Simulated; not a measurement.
# Charge state 0 of Se_C in MgAl2C2 (P-3m1), part 2 of 2

Aim: the structure, spin and electronic states of Se_C in MgAl2C2 (P-3m1) with charge 0. The model is a cell of 90 host atoms with 1 C taken out and 1 Se put in.

Plane-wave PAW DFT, PBEsol; relaxation and single points of a defect supercell.

So far: Set-up; Geometry, PBEsol.

## Step 3: Levels and charges at this geometry

Level of this step: plane-wave PAW DFT, PBEsol; single point of a neutral defect supercell on the structure relaxed with PBEsol.

This run also reports how far each state near the gap is spread.

File q0.point/input.yaml:

```yaml
crystal:
  checkpoint: "../q0.relax.run"
  host: checkpoint
basis:
  ecutwfc: 420
  xc_grid: 2
hamiltonian:
  xc: pbesol
kpoints:
  mp_grid: { grid: [1, 1, 1], shift: [0.25, 0.25, 0.25] }
scf:
  occupations: { method: fixed }
  max_iter: 60
output:
  forces: true
  eigenvalues: true
  charged_corrections:
    epsilon: [7.69, 7.69, 8.95]
    static_epsilon: [16.28, 16.28, 31.77]
    defect_position: [0.555556, 0.444444, 0.36496]
  eigenstates: { localisation: true }
  populations: true
  band_densities: [{ bands: [v1, v1] }, { bands: [c1, c1] }]
  write_density: true
  write_potential: true
  volumetric_format: npy
checkpoint:
  read: "../q0.relax.run"
  write: "../q0.point.run"
  compress: false
  write_wavefunctions: false
  write_every: 100000
```

Started as:

```sh
$ dft run input.yaml --threads 4 --pin off --max-ram 6594MiB --backend cpu --events-out ev --progress --plain --runs-dir out
```

Numbers of over 12 decimals in the logs are rounded to 6 here.

Output:

```text
[...]
crystal.checkpoint: the structure is that of <dir>, a `relax` run, at its step 8: its result, under pbesol at a charge of 0 e; 90 atoms read, 0 with a starting moment; crystal.structure_sha256 for this input is
[...]
Crystal: 90 atoms, lattice volume = 1025.713 Å³
Basis set: ecut = 420 eV, 20007 PW (Γ), exchange–correlation on 144×144×160 points (8 copies of the dense FFT grid, shifted against one another)
Bands: 312, of which v1, the nominal top of the filled ones, is band 222 counted from 1 (221 counted from 0)
Symmetry: 1 space group operations
[...]
k-points: 1
[...]
Stability of the state it starts from, as read at its close in the unpolarized treatment: not read negative (Ritz values of 1 − χ₀K, real part plus size of imaginary part, from 1.1 to 1.7, by its mixing steps under no symmetry)
[...]
SCF iter   1: F=—  HF=-67365.271231 eV  |F-HF|=—  |Δ(HF+E_count)|=         —  Δρ=1.29e-6  dr2=2.93e-8  ethr=2.08e-11  ⟨swp⟩=3.0  Hψ=733  notcnv=0
[...]
SCF iter   2: F=-67365.271231 eV  HF=-67365.271231 eV  |F-HF|=1.16e-10  |Δ(HF+E_count)|=   3.35e-9  Δρ=5.29e-7  dr2=2.59e-9  ethr=6.59e-12  ⟨swp⟩=7.0  Hψ=1326  notcnv=0
SCF 1 converged in 2 iterations: F = -67365.271231 eV  dr2 = 2.59e-9
[...]
SCF converged after 2 iterations
Free energy (F): -67365.271231 eV
[...]
Internal energy: -67365.271231 eV  (E = F + TS)
E sigma→0 (E₀):  -67365.271231 eV
Fermi energy:    10.639057 eV
[...]
--- Forces (eV/Å), atoms counted from 1 ---
  atom   1  Mg    -0.00068582     0.00040292    -0.00290697
  atom   2  Al    -0.00094411    -0.00073930    -0.00333662
  [... 30 atoms left out ...]
  atom  33  Al     0.00250221    -0.00575122     0.00493697
  [... 8 atoms left out ...]
  atom  42  Al     0.00026496    -0.00076417     0.00948420
  atom  43  Al    -0.00624593     0.00413778     0.00243392
  atom  44  C     -0.00113142    -0.00020247    -0.00573915
  atom  45  Se     0.00016406     0.00131769    -0.00879923
  atom  46  Mg    -0.00059682    -0.00225527     0.00318738
  [... 26 atoms left out ...]
  atom  73  Al     0.00632549     0.00518925     0.00340692
  atom  74  C      0.00061787    -0.00038843    -0.00197634
  [... 1 atom left out ...]
  atom  76  Mg     0.00509057    -0.00347291     0.00264615
  [... 9 atoms left out ...]
  atom  86  Mg     0.00204629     0.00097538     0.00409916
  [... 4 atoms left out ...]
  max |Σ_I F_I| component: 6.49e-6 eV/Å
--- Band table (eV) ---
[...]
--- Löwdin populations: 90 sites ---
  site symbol       q [e]
     0     Mg      8.3794
     1     Al      2.4299
  [... 30 atoms left out ...]
    32     Al      2.4233
  [... 8 atoms left out ...]
    41     Al      2.5116
    42     Al      2.4267
    43      C      5.2618
    44     Se     16.4319
    45     Mg      8.3997
  [... 26 atoms left out ...]
    72     Al      2.4247
    73      C      5.2506
  [... 1 atom left out ...]
    75     Mg      8.4051
  [... 9 atoms left out ...]
    85     Mg      8.4021
  [... 4 atoms left out ...]
  spilling = 0.009592 (of n_electrons = 444.000000)
--- Band densities, each state counted as filled ---
  window                                       electrons  max residual (eV)  cut levels
  bands: [v1, v1]                               2.000000             3.5e-9           0
  bands: [c1, c1]                               2.000000             4.2e-5           0
```

Run time: 15 s. Hardware: 4 threads of Arm Neoverse V2, shared host; peak memory 1.9 GiB; 59 s of CPU time.

From eigenstates.tsv, first k-point; energies on the run's zero. The participation number counts the atoms that a state is spread over, of 90; bands count from 0.

| spin | band | energy (eV) | occupation | participation | largest share on | share |
| --- | --- | --- | --- | --- | --- | --- |
| both | 216 | 8.033 | 2.00 | 44.6 | C65 | 0.04 |
| both | 217 | 8.261 | 2.00 | 43.1 | C49 | 0.04 |
| both | 218 | 8.436 | 2.00 | 53.6 | C79 | 0.03 |
| both | 219 | 8.491 | 2.00 | 49.8 | C39 | 0.04 |
| both | 220 | 8.519 | 2.00 | 50.1 | C49 | 0.03 |
| both | 221 | 10.639 | 2.00 | 72.0 | Al42 | 0.03 |
| both | 222 | 10.865 | 0.00 | 83.5 | Al73 | 0.02 |
| both | 223 | 11.083 | 0.00 | 74.5 | Al87 | 0.02 |
| both | 224 | 11.143 | 0.00 | 82.7 | Al43 | 0.02 |
| both | 225 | 11.295 | 0.00 | 80.8 | Al42 | 0.02 |
| both | 226 | 11.625 | 0.00 | 83.6 | Al73 | 0.02 |

Under PBEsol at one point at (¼, ¼, ¼), the highest filled state is spread over 72 of 90 atoms, and the lowest empty one, 0.23 eV above it, is spread over 84 of 90 atoms.

Löwdin populations of the atoms near the centre, and their excess over far atoms of the same element, which can also hold differences between inequivalent host sites (the log counts sites from 0):

| atom | distance from the centre (Å) | electrons | excess |
| --- | --- | --- | --- |
| Se45 | 0.27 | 16.432 | - |
| Al43 | 2.31 | 2.427 | 0.024 |
| Al33 | 2.33 | 2.423 | 0.021 |
| Al73 | 2.34 | 2.425 | 0.022 |
| Al42 | 2.37 | 2.512 | 0.109 |
| Mg86 | 2.73 | 8.402 | 0.015 |
| Mg46 | 2.74 | 8.400 | 0.012 |
| Mg76 | 2.74 | 8.405 | 0.018 |

Smooth density of the highest filled band in the ac plane at fractional y = 0.444, through the centre, with atoms of Al and C and Se within 0.45 Å of it.

Values in units of 1e-2 Å⁻³, 13 rows by 16 columns, each cell a mean:
```
0.1 0.1 0.1 0.1 0.0 0.1 0.1 0.1 0.2 0.2 0.1 0.1 0.1 0.0 0.0 0.0
0.1 0.0 0.1 0.3 0.1 0.0 0.1 0.1 0.5 1.0 0.2 0.0 0.0 0.1 0.2 0.2
0.1 0.2 0.1 0.0 0.0 0.1 0.1 0.1 0.2 0.1 0.1 0.2 0.1 0.0 0.1 0.0
0.2 0.3 0.2 0.1 0.1 0.1 0.2 0.3 0.3 0.3 0.3 0.3 0.2 0.0 0.0 0.0
0.1 0.1 0.1 0.1 0.0 0.1 0.1 0.1 0.1 0.1 0.1 0.1 0.1 0.0 0.1 0.1
0.1 0.1 0.1 0.2 0.2 0.1 0.1 0.2 0.5 0.6 0.3 0.1 0.1 0.1 0.2 0.1
0.1 0.1 0.1 0.1 0.1 0.2 0.2 0.3 0.4 0.3 0.2 0.1 0.1 0.1 0.1 0.1
0.2 0.1 0.1 0.1 0.0 0.2 0.2 0.1 0.0 0.0 0.1 0.1 0.1 0.1 0.1 0.2
0.2 0.1 0.3 0.4 0.0 0.1 0.2 0.1 0.6 0.5 0.2 0.3 0.3 0.1 0.4 0.4
0.3 0.4 0.2 0.1 0.1 0.2 0.3 0.2 0.2 0.2 0.5 0.7 0.5 0.1 0.0 0.1
0.2 0.3 0.2 0.0 0.1 0.3 0.3 0.2 0.1 0.2 0.3 0.5 0.4 0.1 0.0 0.1
0.1 0.1 0.3 0.4 0.2 0.0 0.1 0.4 1.2 1.5 0.7 0.1 0.1 0.1 0.2 0.3
0.2 0.2 0.3 0.3 0.2 0.1 0.2 0.6 1.3 1.5 0.9 0.3 0.1 0.1 0.2 0.2
```
Columns run along a (10.1 Å), rows up along c (11.5 Å). Atoms in or near the plane, at fractional coordinates: Al at (0.22, 0.17), C at (0.22, 0.37), Al at (0.22, 0.68), C at (0.22, 0.87), Al at (0.56, 0.16), Se at (0.56, 0.39), Al at (0.56, 0.67), C at (0.56, 0.87), Al at (0.89, 0.17), C at (0.89, 0.37), Al at (0.89, 0.68), C at (0.89, 0.87).

Smooth density of the lowest empty band in the ac plane at fractional y = 0.444, through the centre, with atoms of Al and C and Se within 0.45 Å of it.

Ten steps, logarithmic in the rise over the least value, from '0' (0.01 × 1e-2 Å⁻³) to '9' (1.06 × 1e-2 Å⁻³), each cell a mean:
```
6666543332111222245666554456
5666556765312467666776446765
4555569986413689877664479996
2444358875455565544432367775
6654356535777523432134555434
8763356678888655664345665567
8763244678887654564225665478
7764212345666641134312442246
4554456664245531245542466664
5323678887533444444434689987
6545688887530123444214789998
7666777776543322345445677887
7776654444556653256666655456
6766545665456775467666556556
6555678986324665566543478887
4235789985456776543344579997
3455577645777775235677777753
6654344567888765356777776556
7653234677777764466556676577
6654322344456653244323453346
4556656765445654566654566665
6346799997645677887655799998
7436789987523677876425789998
7656777775302456665445778888
```
Columns run along a (10.1 Å), rows up along c (11.5 Å). Atoms in or near the plane, at fractional coordinates: Al at (0.22, 0.17), C at (0.22, 0.37), Al at (0.22, 0.68), C at (0.22, 0.87), Al at (0.56, 0.16), Se at (0.56, 0.39), Al at (0.56, 0.67), C at (0.56, 0.87), Al at (0.89, 0.17), C at (0.89, 0.37), Al at (0.89, 0.68), C at (0.89, 0.87).

Valence density in the ac plane at fractional y = 0.444, through the centre, with atoms of Al and C and Se within 0.45 Å of it. It is the smooth field of the valence electrons, not physical close to the nuclei.

Ten steps, logarithmic in the rise over the least value, from '0' (0 e/Å³) to '9' (27 e/Å³), each cell a mean:
```
0000001000000001100000000000
0000122211000122211000112221
1001234321001234431101134432
1001234321001234332101234432
1001123211001122221000122321
0000111110000011110000011111
0000000000000000000000000000
1111000001111100001111100001
1111100011111100001111110001
1111000001111100001111100001
0000000000000000000000000000
0000000000000000000000000000
0000000000000122211000000100
0001122210001257642000112221
1001234321001379952100133432
1011334321001247632100133432
1001223211000122211000122221
0000111110000011100000011111
0000000000000000000000000000
1111000001111100001111100001
1111100011111100001111110001
1111100001111100001111100001
0000000000000000000000000000
0000000000000000000000000000
```
Columns run along a (10.1 Å), rows up along c (11.5 Å). Atoms in or near the plane, at fractional coordinates: Al at (0.22, 0.17), C at (0.22, 0.37), Al at (0.22, 0.68), C at (0.22, 0.87), Al at (0.56, 0.16), Se at (0.56, 0.39), Al at (0.56, 0.67), C at (0.56, 0.87), Al at (0.89, 0.17), C at (0.89, 0.37), Al at (0.89, 0.68), C at (0.89, 0.87).

## Step 4: One more run at this charge

A result that moves with a numerical setting isn't converged in it, so settings are changed against the first run's last step.

File q0.try0/input.yaml:

```yaml
crystal:
  lattice:
    - [10.1268094, 0.0, 0.0]
    - [-5.0634047, 8.7700742, 0.0]
    - [0.0, 0.0, 11.54914966]
  atoms:
    - { symbol: Mg, position: [-0.00109421, 0.00026953, -0.00423037] }
    - { symbol: Al, position: [0.21744474, 0.1072041, 0.16855387] }
[... 30 atom lines left out ...]
    - { symbol: Al, position: [0.42671708, 0.18659126, 0.31580037] }
    - { symbol: C, position: [0.44316333, 0.21808523, 0.13608499] }
[... 7 atom lines left out ...]
    - { symbol: Al, position: [0.55613799, 0.44235004, 0.16037104] }
    - { symbol: Al, position: [0.42773785, 0.57179652, 0.31710635] }
    - { symbol: C, position: [0.44365665, 0.55486602, 0.13758894] }
    - { symbol: Se, position: [0.55638281, 0.44454909, 0.38858943] }
    - { symbol: Mg, position: [0.30348567, 0.31860342, 0.50524287] }
[... 8 atom lines left out ...]
    - { symbol: C, position: [0.55874213, 0.78269011, 0.36623554] }
[... 17 atom lines left out ...]
    - { symbol: Al, position: [0.81396049, 0.5734395, 0.31644349] }
    - { symbol: C, position: [0.78094735, 0.55593507, 0.1365231] }
[... 1 atom line left out ...]
    - { symbol: Mg, position: [0.68136391, 0.31812055, 0.50608053] }
[... 9 atom lines left out ...]
    - { symbol: Mg, position: [0.68084542, 0.69561897, 0.50569745] }
[... 3 atom lines left out ...]
    - { symbol: C, position: [0.88793949, 0.77706012, 0.86572257] }
  host:
    repeats: [3, 3, 2]
    atoms:
      - { symbol: Mg, position: [0.0, 0.0, 0.0] }
      - { symbol: Al, position: [0.66666667, 0.33333333, 0.35000189] }
      - { symbol: Al, position: [0.33333333, 0.66666667, 0.64999811] }
      - { symbol: C, position: [0.33333333, 0.66666667, 0.26931918] }
      - { symbol: C, position: [0.66666667, 0.33333333, 0.73068082] }
basis:
  ecutwfc: 420
  xc_grid: 2
hamiltonian:
  xc: pbesol
kpoints:
  mp_grid: { grid: [1, 1, 1], shift: [0.0, 0.0, 0.0] }
scf:
  occupations: { method: fixed }
  max_iter: 60
output:
  forces: true
  eigenvalues: true
  charged_corrections:
    epsilon: [7.69, 7.69, 8.95]
    static_epsilon: [16.28, 16.28, 31.77]
    defect_position: [0.555556, 0.444444, 0.36496]
```

Output:

```text
[... repeated set-up lines and file paths are left out, and long positions are rounded to six places ...]
Engine: dft, aarch64-unknown-linux-gnu
Pseudopotentials: kind: paw
Pseudopotential: Mg, paw, valence charge 10, recommended cutoff 420 eV (normal), Mg.paw
Pseudopotential: Al, paw, valence charge 3, recommended cutoff 420 eV (normal), Al.paw
Pseudopotential: C, paw, valence charge 4, recommended cutoff 420 eV (normal), C.paw
Pseudopotential: Se, paw, valence charge 16, recommended cutoff 420 eV (normal), Se.paw
Functional definition: PBEsol
  exchange = pbesol_x
  correlation = pbesol_c
Crystal: 90 atoms, lattice volume = 1025.713 Å³
Basis set: ecut = 420 eV, 20007 PW (Γ), exchange–correlation on 144×144×160 points (8 copies of the dense FFT grid, shifted against one another)
Bands: 312, of which v1, the nominal top of the filled ones, is band 222 counted from 1 (221 counted from 0)
Symmetry: 1 space group operations
Space group: P1 (ITA 1), of the structure as read, at distance tolerance 1.0e-4 Å
k-points: 1
Non-local potential: Mg, projectors of the file, l = 0: 3, l = 1: 2, l = 2: 1
Non-local potential: Al, projectors of the file, l = 0: 2, l = 1: 2, l = 2: 1
Non-local potential: C, projectors of the file, l = 0: 2, l = 1: 2, l = 2: 1
Non-local potential: Se, projectors of the file, l = 0: 2, l = 1: 2, l = 2: 3, l = 3: 1
PAW form: soft (Blöchl's): semilocal exchange-correlation on the pseudo side does not see the compensation charge
PAW frozen core: Mg, regenerated for the run's functional, and the local potential with it (the file was generated under x = pbe(κ = 0.804, μ = 0.219515), c = pbe(β = 0.066725))
[...]
automatic band count: iteration 16 solves 312 bands in place of 257: the levels no longer show a gap clear of their residuals, so the SCF keeps every band
[...]
iteration 31: the SCF's residuals had fallen too slowly under its mixing. It goes on by minimising its free energy, and can end on another state than longer mixing would; [...]
[...]
SCF iter  51: F=—  HF=-67355.430831 eV  |F-HF|=—  |Δ(HF+E_count)|=   1.97e-3  Δρ=1.71e-3  dr2=1.03e-1  ethr=2.25e-7  ⟨swp⟩=2.0  Hψ=227  notcnv=0
SCF iter  52: F=—  HF=-67355.427305 eV  |F-HF|=—  |Δ(HF+E_count)|=   3.53e-3  Δρ=1.79e-3  dr2=1.19e-1  ethr=2.25e-7  ⟨swp⟩=2.0  Hψ=371  notcnv=0
SCF iter  53: F=—  HF=-67355.428430 eV  |F-HF|=—  |Δ(HF+E_count)|=   1.13e-3  Δρ=2.62e-3  dr2=2.37e-1  ethr=2.25e-7  ⟨swp⟩=2.0  Hψ=227  notcnv=0
SCF iter  54: F=—  HF=-67355.427786 eV  |F-HF|=—  |Δ(HF+E_count)|=   6.45e-4  Δρ=1.70e-3  dr2=1.03e-1  ethr=2.25e-7  ⟨swp⟩=1.0  Hψ=226  notcnv=0
SCF iter  55: F=—  HF=-67355.426910 eV  |F-HF|=—  |Δ(HF+E_count)|=   8.76e-4  Δρ=2.06e-3  dr2=1.57e-1  ethr=2.25e-7  ⟨swp⟩=1.0  Hψ=226  notcnv=0
SCF iter  56: F=—  HF=-67355.427858 eV  |F-HF|=—  |Δ(HF+E_count)|=   9.48e-4  Δρ=1.53e-3  dr2=8.06e-2  ethr=2.25e-7  ⟨swp⟩=1.0  Hψ=226  notcnv=0
SCF iter  57: F=—  HF=-67355.427335 eV  |F-HF|=—  |Δ(HF+E_count)|=   5.23e-4  Δρ=2.08e-3  dr2=1.60e-1  ethr=2.25e-7  ⟨swp⟩=1.0  Hψ=226  notcnv=0
SCF iter  58: F=—  HF=-67355.427486 eV  |F-HF|=—  |Δ(HF+E_count)|=   1.51e-4  Δρ=1.45e-3  dr2=7.20e-2  ethr=2.25e-7  ⟨swp⟩=7.0  Hψ=1317  notcnv=0
SCF iter  59: F=—  HF=-67355.427777 eV  |F-HF|=—  |Δ(HF+E_count)|=   2.91e-4  Δρ=2.50e-3  dr2=2.15e-1  ethr=2.25e-7  ⟨swp⟩=3.0  Hψ=1054  notcnv=0  recentre
SCF iter  60: F=—  HF=-67355.426980 eV  |F-HF|=—  |Δ(HF+E_count)|=   7.97e-4  Δρ=1.48e-3  dr2=7.71e-2  ethr=2.25e-7  ⟨swp⟩=3.0  Hψ=763  notcnv=0
Error: did not converge after 60 iterations: dr2 = 7.71e-2 (threshold 1.00e-7), under the density mixer `msr1`, which `scf.mixing.algorithm: auto` chose by the deck's other keys (type `scf.mixing.algorithm: msr1` to keep it); [...]
```

Elapsed: 97 s, on 4 threads; peak memory 1.4 GiB.

Residual by cycle:

cycle, log10 residual and a bar from the least value:
```
        1        0.0 ##############################
        6       -0.5 #################
       12       -1.0 ###
       17       -1.1 
       22       -1.1 
       28       -1.1 
       33       -0.4 ####################
       39       -0.3 ####################
       44       -0.3 #####################
       49       -0.7 ###########
       55       -0.8 #########
       60       -1.1 #
```

The run stopped without converging, so none of its numbers is a property of the system.

After 60 cycles the residual stands at 0.077, against 0.24 at cycle 31 and a least value of 0.071. The cap of 60 cycles in the input ended the loop.

The program's message: “Error: did not converge after 60 iterations: dr2 = 7.71e-2 (threshold 1.00e-7), under the density mixer `msr1`, which `scf.mixing.algorithm: auto` chose by the deck's other keys (type `scf.mixing.algo …”

What was changed: kpoints.mp_grid.shift = [0.0, 0.0, 0.0] (was [0.25, 0.25, 0.25]).

From the caveats of place-levels on the PBEsol run of this state at one point at (¼, ¼, ¼), each cut to its opening words:

- charge 0: a band-filling correction moves a carrier to the host's band edge, which changes its energy by -0.041 eV
- charge 0: its displacements don't fall off away from the defect: farther atoms stand 0.026 Å off the host's places

## Step 5: Summary of results

| Item | Value |
| --- | --- |
| charge | 0 |
| total moment | none, the run has no spin polarisation |
| energy gained in the first finished relaxation of this state as set up | 9.57 eV, from the randomly displaced start |
| largest displacement from the ideal sites | 0.33 Å |
| neighbours of Se45 | Al 2.39, Al 2.41, Al 2.41, Mg 2.58, Mg 2.59, Mg 2.60, Al 2.64 Å |
| move of Se45 off its site | 0.28 Å |
| highest filled state at the first k-point | spread over 72 of 90 atoms |
| lowest empty state at the first k-point | 0.23 eV above it, spread over 84 of 90 atoms |

**Reading.** At charge 0 the cell relaxes by 9.57 eV from its start (a figure that depends in part on that start) in its first finished relaxation; after the last one (PBEsol) atoms stand up to 0.33 Å from the ideal sites; at the first k-point the highest filled state is spread over 72 of 90 atoms and the lowest empty one lies 0.23 eV above it. place-levels (PBEsol) holds charge 0 at 0 μB, and puts (+1/0) at 1.70 eV (with band filling) above the valence top, with a gap of 1.67 eV. The energy fell by 9.570 eV from the randomly displaced start; against the sites as typed, Al73 ends farthest off, by 0.33 Å, once the mean shift is taken out. Under PBEsol at one point at (¼, ¼, ¼), the place-levels run that reads this state adds a band-filling term of -0.04 eV, which it does where it finds carriers beyond a band edge of the host. Keep in mind: one k-point off the zone centre stands for the whole zone; PBEsol makes the gap too small and tends to spread out bound carriers.

[Logs are printed without paths, hosts, clocks, repeated set-up lines and the standing remarks that a program may print on its own settings, such as how far it seeks lower states.]

[Hosts, paths, dates, database ids (printed as entryN), source tags and the programs' standing remarks are cut or masked in the printed files.]

[A defect's name tells the site on which it was built; relaxed atoms can leave that site.]

[For some hosts the program warned that the k-mesh of the response run may be too coarse for force constants and the static dielectric constant; such warnings are not shown here.]
